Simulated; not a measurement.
**Cost against accuracy in the optics of CdSe (Cadmoselite)**

Settings are changed, step by step, from a base run on CdSe (Cadmoselite). The cell comes from an older database entry, whose edges can differ from later determinations, mostly by under a per cent.

Calculated with an electronic-structure code; DFT, PBE, plane-wave PAW, default files, scalar-relativistic, independent-particle optical response without local fields.

Most raw output is cut from this account.

The database entry behind the starting cell differs from later determinations by our own check (inner coordinate of an old entry), so it need not match the best structure at ambient conditions.

**1. The structure**

Symmetry: P6_3mc, No. 186, hexagonal system. The conventional cell has a = 4.300 Å, b = 4.300 Å, c = 7.020 Å, α = 90.00°, β = 90.00°, γ = 120.00°. Cd has 4 Se at 2.61 to 2.70 Å nearest. Se has 4 Cd at 2.61 to 2.70 Å nearest. Farther neighbours and most contacts between anions are not listed.

**2. Spectrum**

With the density converged, the vertical transitions are summed over the zone.

The input, input.yaml:

```yaml
crystal:
  lattice:
    - [4.3, 0.0, 0.0]
    - [-2.15, 3.7239092363, 0.0]
    - [0.0, 0.0, 7.02]
  atoms:
    - { symbol: Cd, position: [0.6666666667, 0.3333333333, 0.5] }
    - { symbol: Cd, position: [0.3333333333, 0.6666666667, 0.0] }
    - { symbol: Se, position: [0.6666666667, 0.3333333333, 0.885] }
    - { symbol: Se, position: [0.3333333333, 0.6666666667, 0.385] }
kpoints:
  mp_grid: { grid: [6, 6, 3] }
scf:
  occupations: { method: fixed }
hamiltonian:
  xc: pbe
  pseudopotentials: { kind: paw }
output:
  optics:
    e_range: [0, 22]
    de: 0.05
    sigma: 0.1
    nscf_kmesh: { grid: [9, 9, 5] }
    bands: { spectra_wanted_up_to: 22 }
```

Run with:

```console
dft run input.yaml --threads 4 --pin off --max-ram 8192MiB --backend cpu --events-out ev --progress --plain --runs-dir out
```

Elapsed: 78 s, on 4 threads of Intel Xeon 6975P-C (Granite Rapids), shared host; peak memory 1.7 GiB; 5 min of CPU time.

Numbers from this step:

* electronic dielectric constant ε∞, mean over x, y and z (by symmetry where fewer were run): 7.847
* absorption onset, first axis (α over 10⁴ cm⁻¹, or the direct gap if that lies higher): 0.7703 eV
* main peak of Im epsilon, first axis: 6.228 eV
* centre of weight of the strongest loss peak in the window: 14.82 eV
* photocurrent from vertical transitions in a film 500 nm thick on a perfect mirror (two passes), AM1.5G, no front reflection, all carriers collected: 56.26 mA/cm²
* least direct gap on the mesh: 0.7017 eV
* bands summed: 96
* spectra valid up to: 33.46 eV
* program's estimate of the k-sum error in Im epsilon: 0.05 %
* electrons in the f-sum: 31.55

The Im ε by photon energy; read off at these points:

| photon energy (eV) | E ∥ x or y | E ∥ z |
| --- | --- | --- |
| 0.50 | 0.00107 | 7.8e-4 |
| 1.00 | 1.44 | 1.51 |
| 1.50 | 1.77 | 1.90 |
| 2.00 | 1.94 | 2.10 |
| 2.50 | 2.29 | 2.38 |
| 3.00 | 4.81 | 2.92 |
| 3.50 | 4.96 | 4.55 |
| 3.90 | 8.30 | 11.1 |
| 4.00 | 8.24 | 10.9 |
| 4.40 | 8.58 | 9.86 |
| 4.50 | 8.27 | 9.61 |
| 5.00 | 8.39 | 5.60 |
| 5.10 | 9.27 | 4.52 |
| 5.50 | 4.47 | 2.83 |
| 6.00 | 8.66 | 8.26 |
| 6.20 | 11.0 | 13.4 |
| 6.25 | 11.0 | 12.9 |
| 6.50 | 6.83 | 7.25 |
| 7.00 | 6.89 | 5.31 |
| 7.50 | 6.50 | 7.01 |
| 8.00 | 3.14 | 3.12 |
| 8.50 | 2.88 | 3.00 |
| 9.00 | 2.36 | 2.35 |
| 9.50 | 1.75 | 2.18 |
| 10.00 | 1.34 | 1.55 |
| 10.50 | 1.47 | 1.10 |
| 11.00 | 1.48 | 1.34 |
| 11.50 | 1.08 | 1.08 |
| 12.00 | 0.741 | 0.830 |
| 12.50 | 0.814 | 0.777 |
| 13.00 | 0.932 | 0.881 |
| 13.50 | 0.691 | 0.714 |
| 14.00 | 0.921 | 1.15 |
| 14.50 | 0.680 | 0.687 |
| 15.00 | 0.734 | 0.636 |
| 15.50 | 0.637 | 0.719 |
| 16.00 | 0.515 | 0.533 |
| 16.50 | 0.440 | 0.397 |
| 17.00 | 0.558 | 0.531 |
| 17.50 | 0.528 | 0.477 |
| 18.00 | 0.399 | 0.361 |
| 18.50 | 0.395 | 0.415 |
| 19.00 | 0.476 | 0.455 |
| 19.50 | 0.468 | 0.490 |
| 20.00 | 0.462 | 0.541 |
| 20.50 | 0.472 | 0.520 |
| 21.00 | 0.436 | 0.503 |
| 21.50 | 0.435 | 0.457 |
| 22.00 | 0.391 | 0.443 |

The most distinct maxima of the Im ε (E ∥ x or y) lie at 5.10 and 6.25 eV, the highest at 6.25 eV. 

**3. Sum at the mesh points, 9×9×5**

Without k·p interpolation the sum runs over the mesh points alone, as most programs do it; it is cheaper and noisier.

Changes to input.yaml since step 2:

```diff
@@ -23,2 +23,3 @@
     nscf_kmesh: { grid: [9, 9, 5] }
+    kdotp_interpolation: "off"
     bands: { spectra_wanted_up_to: 22 }
```

Elapsed: 18 s, on 4 threads; peak memory 0.79 GiB; 67 s of CPU time.

This step gave:

```
electronic dielectric constant ε∞, mean over x, y and z (by symmetry where fewer were run) : 9.092
centre of weight of the strongest loss peak in the window                                  : 14.81 eV
spectra valid up to                                                                        : 33.74 eV
electrons in the f-sum                                                                     : 31.54
```

The sum runs over mesh points 0.19 Å⁻¹ apart with no interpolation, so peaks are partly noise of the mesh and static values carry its error.

The Im ε, E ∥ x or y has structure finer than the step of the table below, so its rows give means over 0.5 eV, whole bins alone (the curve runs from 0 to 22 eV). Peaks (eV: height): base run 5.10: 9.27, 6.25: 11.0; sum at the mesh points, 9×9×5 0.70: 10.3, 3.55: 9.54, 3.85: 9.76, 4.55: 13.2, 5.10: 9.58, 5.85: 10.3, 6.25: 11.9.

The runs together, line E ∥ x or y. Im ε, E ∥ x or y against photon energy; means over each step:

| photon energy (eV) | base run | sum at the mesh points, 9×9×5 |
| --- | --- | --- |
| 0.5 | 0.0904 | 2.72 |
| 1.0 | 1.35 | 0.939 |
| 1.5 | 1.76 | 2.45 |
| 2.0 | 1.95 | 1.68 |
| 2.5 | 2.35 | 1.94 |
| 3.0 | 4.44 | 4.77 |
| 3.5 | 5.17 | 5.38 |
| 4.0 | 7.82 | 6.82 |
| 4.5 | 8.00 | 9.83 |
| 5.0 | 8.34 | 7.02 |
| 5.5 | 5.18 | 5.10 |
| 6.0 | 8.72 | 9.32 |
| 6.5 | 8.02 | 7.59 |
| 7.0 | 6.97 | 6.68 |
| 7.5 | 6.38 | 6.64 |
| 8.0 | 3.46 | 3.53 |
| 8.5 | 2.78 | 2.83 |
| 9.0 | 2.33 | 2.30 |
| 9.5 | 1.75 | 1.78 |
| 10.0 | 1.38 | 1.39 |
| 10.5 | 1.49 | 1.45 |
| 11.0 | 1.46 | 1.47 |
| 11.5 | 1.08 | 1.08 |
| 12.0 | 0.745 | 0.738 |
| 12.5 | 0.802 | 0.765 |
| 13.0 | 0.875 | 0.906 |
| 13.5 | 0.745 | 0.734 |
| 14.0 | 0.917 | 0.952 |
| 14.5 | 0.702 | 0.680 |
| 15.0 | 0.729 | 0.676 |
| 15.5 | 0.653 | 0.715 |
| 16.0 | 0.527 | 0.528 |
| 16.5 | 0.455 | 0.445 |
| 17.0 | 0.548 | 0.520 |
| 17.5 | 0.531 | 0.569 |
| 18.0 | 0.405 | 0.395 |
| 18.5 | 0.397 | 0.381 |
| 19.0 | 0.471 | 0.492 |
| 19.5 | 0.464 | 0.463 |
| 20.0 | 0.466 | 0.451 |
| 20.5 | 0.480 | 0.453 |
| 21.0 | 0.435 | 0.476 |
| 21.5 | 0.426 | 0.421 |

ε∞ goes from 7.85 to 9.09, the least direct gap stays at 0.702 eV and the centre of weight of the strongest loss peak stays at 14.8 eV, in 23 % of the base run's time.

**4. Norm-conserving files**

Against step 2, at the same geometry, the potentials and the cutoff change.

Another family of potentials for the same physics.

This step: DFT, PBE, plane waves, norm-conserving files, scalar-relativistic, independent-particle optical response without local fields.

Changes to input.yaml since step 3:

```diff
@@ -16,3 +16,3 @@
   xc: pbe
-  pseudopotentials: { kind: paw }
+  pseudopotentials: { kind: nc }
 output:
@@ -23,3 +23,2 @@
     nscf_kmesh: { grid: [9, 9, 5] }
-    kdotp_interpolation: "off"
     bands: { spectra_wanted_up_to: 22 }
```

The cutoff isn't typed and follows the default for these files.

Wall time 2.5 min (4 threads); peak memory 2.5 GiB; 9.3 min of CPU time.

Read-outs, printed or worked out from the files:

- electronic dielectric constant ε∞, mean over x, y and z (by symmetry where fewer were run): 7.826
- absorption onset, first axis (α over 10⁴ cm⁻¹, or the direct gap if that lies higher): 0.7696 eV
- main peak of Im epsilon, first axis: 6.230 eV
- centre of weight of the strongest loss peak in the window: 14.66 eV
- photocurrent from vertical transitions in a film 500 nm thick on a perfect mirror (two passes), AM1.5G, no front reflection, all carriers collected: 56.30 mA/cm²
- least direct gap on the mesh: 0.7011 eV
- bands summed: 99
- spectra valid up to: 34.37 eV
- program's estimate of the k-sum error in Im epsilon: 0.07 %
- electrons in the f-sum: 34.25

The runs together, line E ∥ x or y. The Im ε, E ∥ x or y by photon energy; read off at these points:

| photon energy (eV) | base run | norm-conserving files |
| --- | --- | --- |
| 0.00 | 0 | 0 |
| 0.50 | 0.00107 | 0.00110 |
| 1.00 | 1.44 | 1.44 |
| 1.50 | 1.77 | 1.77 |
| 2.00 | 1.94 | 1.94 |
| 2.50 | 2.29 | 2.29 |
| 3.00 | 4.81 | 4.79 |
| 3.50 | 4.96 | 4.94 |
| 4.00 | 8.24 | 8.21 |
| 4.40 | 8.58 | 8.53 |
| 4.50 | 8.27 | 8.22 |
| 5.00 | 8.39 | 8.34 |
| 5.10 | 9.27 | 9.21 |
| 5.50 | 4.47 | 4.42 |
| 6.00 | 8.66 | 8.57 |
| 6.25 | 11.0 | 10.9 |
| 6.50 | 6.83 | 6.78 |
| 7.00 | 6.89 | 6.83 |
| 7.50 | 6.50 | 6.44 |
| 8.00 | 3.14 | 3.11 |
| 8.50 | 2.88 | 2.84 |
| 9.00 | 2.36 | 2.33 |
| 9.50 | 1.75 | 1.72 |
| 10.00 | 1.34 | 1.32 |
| 10.50 | 1.47 | 1.45 |
| 11.00 | 1.48 | 1.46 |
| 11.50 | 1.08 | 1.06 |
| 12.00 | 0.741 | 0.727 |
| 12.50 | 0.814 | 0.798 |
| 13.00 | 0.932 | 0.919 |
| 13.50 | 0.691 | 0.673 |
| 14.00 | 0.921 | 0.909 |
| 14.50 | 0.680 | 0.668 |
| 15.00 | 0.734 | 0.718 |
| 15.50 | 0.637 | 0.625 |
| 16.00 | 0.515 | 0.503 |
| 16.50 | 0.440 | 0.427 |
| 17.00 | 0.558 | 0.540 |
| 17.50 | 0.528 | 0.516 |
| 18.00 | 0.399 | 0.386 |
| 18.50 | 0.395 | 0.383 |
| 19.00 | 0.476 | 0.464 |
| 19.50 | 0.468 | 0.458 |
| 20.00 | 0.462 | 0.448 |
| 20.50 | 0.472 | 0.461 |
| 21.00 | 0.436 | 0.427 |
| 21.50 | 0.435 | 0.425 |
| 22.00 | 0.391 | 0.381 |

ε∞ goes from 7.85 to 7.83, the least direct gap hardly moves (0.7017 to 0.7011 eV), the onset stays at 0.770 eV and the main peak stays at 6.23 eV, at 1.9 times the base run's time.

**5. All-electron LAPW**

An all-electron basis checks the pseudopotential approximation; it sums at mesh points, without interpolation.

This step: DFT, PBE, all-electron LAPW, scalar-relativistic, independent-particle optical response without local fields.

Changes to input.yaml since step 4:

```diff
@@ -16,3 +16,3 @@
   xc: pbe
-  pseudopotentials: { kind: nc }
+  pseudopotentials: { kind: all_electron, lapw: {} }
 output:
```

Wall time 38 s (4 threads); peak memory 1 GiB.

Numbers from this step:

| Quantity | Value |
| --- | --- |
| electronic dielectric constant ε∞, mean over x, y and z (by symmetry where fewer were run) | 9.030 |
| centre of weight of the strongest loss peak in the window | 15.16 eV |
| least direct gap on the mesh | 0.7020 eV |
| bands summed | 124 |
| spectra valid up to | 36.28 eV |
| electrons in the f-sum | 34.93 |

The sum runs over mesh points 0.19 Å⁻¹ apart with no interpolation, so peaks are partly noise of the mesh and static values carry its error.

The Im ε, E ∥ x or y has structure finer than the step of the table below, so its rows give means over 1 eV, whole bins alone (the curve runs from 0 to 22 eV). Peaks (eV: height): base run 5.1: 9.27, 6.2: 11.0; all-electron LAPW 0.7: 10.3, 3.5: 9.53, 3.9: 9.77, 4.5: 13.3, 5.1: 9.58, 5.8: 10.3, 6.2: 11.9.

The runs together, line E ∥ x or y. Im ε, E ∥ x or y against photon energy; means over each step:

| photon energy (eV) | base run | all-electron LAPW |
| --- | --- | --- |
| 1 | 1.15 | 1.94 |
| 2 | 1.97 | 2.42 |
| 3 | 4.05 | 3.60 |
| 4 | 7.38 | 7.47 |
| 5 | 7.45 | 7.21 |
| 6 | 7.86 | 8.39 |
| 7 | 6.89 | 6.90 |
| 8 | 3.96 | 4.10 |
| 9 | 2.34 | 2.17 |
| 10 | 1.45 | 1.49 |
| 11 | 1.42 | 1.41 |
| 12 | 0.791 | 0.806 |
| 13 | 0.826 | 0.834 |
| 14 | 0.843 | 0.833 |
| 15 | 0.703 | 0.676 |
| 16 | 0.538 | 0.567 |
| 17 | 0.525 | 0.501 |
| 18 | 0.421 | 0.429 |
| 19 | 0.459 | 0.470 |
| 20 | 0.467 | 0.443 |
| 21 | 0.440 | 0.459 |

ε∞ goes from 7.85 to 9.03, the least direct gap stays at 0.702 eV and the centre of weight of the strongest loss peak goes from 14.8 to 15.2 eV, in 48 % of the base run's time. This run lacks the estimate for the higher bands; the summed bands alone gave 7.77 in the other. Part of this change is the error of a sum at mesh points without interpolation, not the method.

**6. The ladder**

Times are for 4 threads of Intel Xeon 6975P-C (Granite Rapids), shared host. The runs compared:

| no. | run | electronic dielectric constant ε∞, mean over x, y and z (by symmetry where fewer were run) | centre of weight of the strongest loss peak in the window (eV) | least direct gap on the mesh (eV) | time | memory (GiB) |
| --- | --- | --- | --- | --- | --- | --- |
| 1 | spectrum | 7.847 | 14.82 | 0.7017 | 78 s | 1.7 |
| 2 | sum at the mesh points, 9×9×5 (k not converged) | 9.092 | 14.81 | 0.7017 | 18 s | 0.79 |
| 3 | norm-conserving files | 7.826 | 14.66 | 0.7011 | 2.5 min | 2.5 |
| 4 | all-electron LAPW (k not converged) | 9.030 | 15.16 | 0.7020 | 38 s | 1.0 |

**7. Results**

| Quantity | Value |
| --- | --- |
| electronic dielectric constant ε∞, mean over x, y and z (by symmetry where fewer were run) (independent particles) | 7.85 |
| absorption onset, first axis (α over 10⁴ cm⁻¹, or the direct gap if that lies higher) | 0.770 eV |
| main peak of Im epsilon, first axis | 6.23 eV |
| centre of weight of the strongest loss peak in the window, first axis | 14.8 eV |
| photocurrent from vertical transitions in a film 500 nm thick on a perfect mirror (two passes), AM1.5G, no front reflection, all carriers collected | 56.3 mA/cm² |

In words: ε∞ moves most in “all-electron LAPW, against the summed bands alone” (+16 %, partly through the sum over k) and “sum at the mesh points, 9×9×5” (+16 %). It changes by under 1 % in “norm-conserving files”. The absorption coefficient passes 10⁴ cm⁻¹ at 0.77 eV, in the infrared, so it absorbs across the visible. Across the runs of step 6 the electronic dielectric constant ε∞, mean over x, y and z (by symmetry where fewer were run) runs from 7.83 (norm-conserving files) to 9.09 (sum at the mesh points, 9×9×5 (k not converged)), while the wall time spans a factor of 8.2. Excitons and phonon-assisted transitions are missing, and so are local fields; PBE gaps are as a rule too small, which pulls the onset down and ε∞ up. In the base run ε includes the program's bounded estimate of what the bands above those summed add.

[Logs are printed without paths, hosts, clocks, repeated set-up lines and the standing remarks that a program may print on its own settings, such as how far it seeks lower states.]

[Hosts, paths, dates, database ids (printed as entryN), source tags and the programs' standing remarks are cut or masked in the printed files.]
